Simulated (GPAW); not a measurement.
# Cost against accuracy in the optics of SrVO3, part 2 of 2

Settings are changed, step by step, from a base run on SrVO3.

GPAW 26.7.0; DFT, PBE, plane-wave PAW (GPAW data sets), scalar-relativistic, RPA, optical limit.

So far. Step 4 (Dielectric function, RPA): The most distinct maxima of the Im ε, E ∥ x lie at 3.64, 6.87, 8.58 and 11.87 eV, the highest at 3.64 eV.  Step 5 (Carrier damping, 0.4 eV): The most distinct maxima of the Im ε (base run) lie at 3.64, 6.87, 8.58 and 11.87 eV, the highest at 3.64 eV. 

## Step 7: Coarser mesh, 6×6×6

A change of the response mesh tests the sum over the zone.

This step: DFT, PBE, plane-wave PAW (GPAW data sets), scalar-relativistic, bands at fixed density (GPAW 26.7.0).

nscf.py reads:

```python
from ase.dft.bandgap import bandgap
from gpaw import GPAW, FermiDirac

calc = GPAW('gs.gpw').fixed_density(kpts={'size': (6, 6, 6), 'gamma': True}, nbands=48, convergence={'bands': 42},
                                    occupations=FermiDirac(0.05), txt='nscf.txt')
print('gap (eV)', bandgap(calc, output=None)[0])
print('direct gap (eV)', bandgap(calc, direct=True, output=None)[0])
print('top band over the Fermi level (eV)', min(calc.get_eigenvalues(kpt=k)[41] for k in range(len(calc.get_ibz_k_points()))) - calc.get_fermi_level())
calc.write('full.gpw', mode='all')
```

Started as:

```bash
$ OMP_NUM_THREADS=1 python nscf.py
```

Numbers of over 12 decimals in the logs are rounded to 6 here.

Log:

```text
Diagonalizing LCAO Hamiltonian
Converting LCAO to pw mode
convergence criteria:
- Maximum integral of absolute [eigenst]ate change: 4e-08 eV^2 / valence electron
maximum number of iterations: 150

SCF iterations
|iter     |      energy | eigst |  dens |  magmom |
|iter:   1||             | +2.93 |       |  +0.4778|
|iter:   2||             | +1.80 |       |  +0.4778|
|iter:   3||             | +0.84 |       |  +0.4778|
[...]
|iter:  10||             | -6.20 |       |  +0.4778|
|iter:  11||             | -7.03 |       |  +0.4778|
|iter:  12||             | -7.66c|       |  +0.4778|
SCF steps: 12
  __  _  _
 | _ |_)|_||  |
 |__||  | ||/\| - 26.7.0

Versions:
  Python: 3.12.14
  ASE:    3.29.0
  Numpy:  2.5.5
  Scipy:  1.18.1
  Libxc:  7.0.0

Input parameters:
  mode=PW(ecut=450.000000),
  convergence={'bands': 42},
  gpts=array([20, 20, 20]),
  kpts=MonkhorstPack(size=(6, 6, 6), gamma=True),
  maxiter=150,
  nbands=48,
  occupations=Occupations(name='fermi-dirac', width=0.05, fixmagmom=False),
  parallel={},
  xc=XC(name='PBE')

--- standard output ---
gap (eV) 0.0
direct gap (eV) 0.0
top band over the Fermi level (eV) 20.934993
```

Wall time 37 s (1 thread of Arm Neoverse V2, shared host); peak memory 0.21 GiB.

## Step 8: Dielectric function on the coarser mesh, 6×6×6

The spectrum is a sum over the zone, so the mesh is the first thing to converge.

This step: DFT, PBE, plane-wave PAW (GPAW data sets), scalar-relativistic, RPA, optical limit (GPAW 26.7.0).

df.py reads:

```python
from gpaw.response.df import DielectricFunction

df = DielectricFunction('full.gpw', frequencies={'type': 'nonlinear', 'domega0': 0.03, 'omega2': 8},
                        ecut=80,
                        eta=0.1,
                        nbands=42,
                        rate=0.03,
                        txt='df.txt')
for direction in ['x']:
    df.get_dielectric_function(xc='RPA', direction=direction, filename=f'df_{direction}.csv')
```

Started as:

```bash
$ OMP_NUM_THREADS=1 python df.py
```

Log:

```text
Using integrator: PointIntegrator
NonLinearFrequencyDescriptor(from 0.000 to 89.005 eV, 530 points)
Nonperiodic BCs:  [False False False]
Using integrator: PointIntegrator
NonLinearFrequencyDescriptor(from 0.000 to 89.005 eV, 530 points)
Nonperiodic BCs:  [False False False]
Using integrator: PointIntegrator

Calculating chi0 body with:
    Ground state adapter containing:
    Number of spins: 2
    Number of kpoints: 216
    Number of irreducible kpoints: 20
    Number of completely occupied states: 20
    Number of partially occupied states: 23

[...]
Integral kind: spectral function wings

Calculating drude chi0 with:
    Number of frequency points:530
    Plasma frequency decay rate: 0.03 eV

    Ground state adapter containing:
    Number of spins: 2
    Number of kpoints: 216
    Number of irreducible kpoints: 20
    Number of completely occupied states: 20
    Number of partially occupied states: 23

Symmetries of q_c:
    Direct symmetries (Uq -> q): 48
    Indirect symmetries (TUq -> q): 0
In total 48 allowed symmetries.

20 groups of equivalent kpoints. 90.740741% reduction.

Integral kind: intraband
Plasma frequency:
[[3.66-0.j 0.  +0.j 0.  +0.j]
 [0.  +0.j 3.66-0.j 0.  +0.j]
 [0.  +0.j 0.  +0.j 3.66-0.j]]
```

Elapsed: 11 s, on 1 thread; peak memory 0.42 GiB.

Read-outs, printed or worked out from the files:

- centre of weight of the strongest loss peak in the window: 1.628 eV

The sum runs over mesh points 0.27 Å⁻¹ apart with no interpolation, so peaks are partly noise of the mesh, and the Drude plasma energy, a sum over the Fermi surface, isn't converged.

The Im ε has structure finer than the step of the table below, so its rows give means over 0.5 eV, whole bins alone (the curve runs from 0.305 to 15.0 eV). Peaks (eV: height): base run 3.64: 7.03, 6.87: 4.24, 8.58: 4.07, 11.87: 2.60; dielectric function on the coarser mesh, 6×6×6 3.98: 6.87, 5.03: 4.27, 5.97: 3.52, 7.85: 5.16, 8.58: 4.72, 9.55: 3.69, 11.71: 2.53.

The runs together. Im ε against photon energy; means over each step:

| photon energy (eV) | base run | dielectric function on the coarser mesh, 6×6×6 |
| --- | --- | --- |
| 1.0 | 0.655 | 1.65 |
| 1.5 | 0.269 | 0.581 |
| 2.0 | 0.367 | 0.618 |
| 2.5 | 0.490 | 0.538 |
| 3.0 | 2.45 | 2.65 |
| 3.5 | 6.31 | 6.28 |
| 4.0 | 5.52 | 6.03 |
| 4.5 | 3.99 | 3.66 |
| 5.0 | 2.81 | 3.77 |
| 5.5 | 2.55 | 1.87 |
| 6.0 | 2.75 | 3.04 |
| 6.5 | 3.10 | 2.97 |
| 7.0 | 4.02 | 3.26 |
| 7.5 | 3.36 | 3.06 |
| 8.0 | 2.98 | 4.01 |
| 8.5 | 3.72 | 3.99 |
| 9.0 | 3.62 | 3.21 |
| 9.5 | 2.97 | 3.08 |
| 10.0 | 3.14 | 2.89 |
| 10.5 | 2.39 | 2.56 |
| 11.0 | 1.87 | 1.86 |
| 11.5 | 2.10 | 2.12 |
| 12.0 | 2.42 | 2.27 |
| 12.5 | 1.86 | 2.05 |
| 13.0 | 1.50 | 1.36 |
| 13.5 | 0.920 | 0.964 |
| 14.0 | 0.772 | 0.839 |
| 14.5 | 0.640 | 0.671 |

The centre of weight of the strongest loss peak goes from 1.04 to 1.63 eV, in 43 % of the base run's time with the bands' step included (this step alone took 11 s, against 20 s).

## Step 9: Summary of results

```yaml
centre_of_weight_of_the_strongest_loss_peak_in_the_window_first_axis: 1.04 eV
```

In words: The centre of weight of the loss peak moves in “dielectric function on the coarser mesh, 6×6×6” (+57 %). The carriers' damping of 0.03 eV is typed, not computed; it shapes the response at the lowest energies. The magnetic state comes from one start and need not be the lowest. In this version of GPAW the matrix elements of the optical limit are incomplete, which can lower ε − 1 by up to a tenth where first-row anions or d states rule, and shift it by more in d metals. GPAW's carrier term has the form −ωp²/(ω + i·rate)², which damps like twice the rate and fails at low energy, so the curves leave the lowest energies out. In the base run the sum runs over mesh points 0.16 Å⁻¹ apart with no interpolation, so peaks are partly noise of the mesh, and the Drude plasma energy, a sum over the Fermi surface, isn't converged.

[Machine, clock and banner lines and Python warnings are left out of the logs.]

[Logs are printed without paths, hosts, clocks, repeated set-up lines and the standing remarks that a program may print on its own settings, such as how far it seeks lower states.]

[Hosts, paths, dates, database ids (printed as entryN), source tags and the programs' standing remarks are cut or masked in the printed files.]
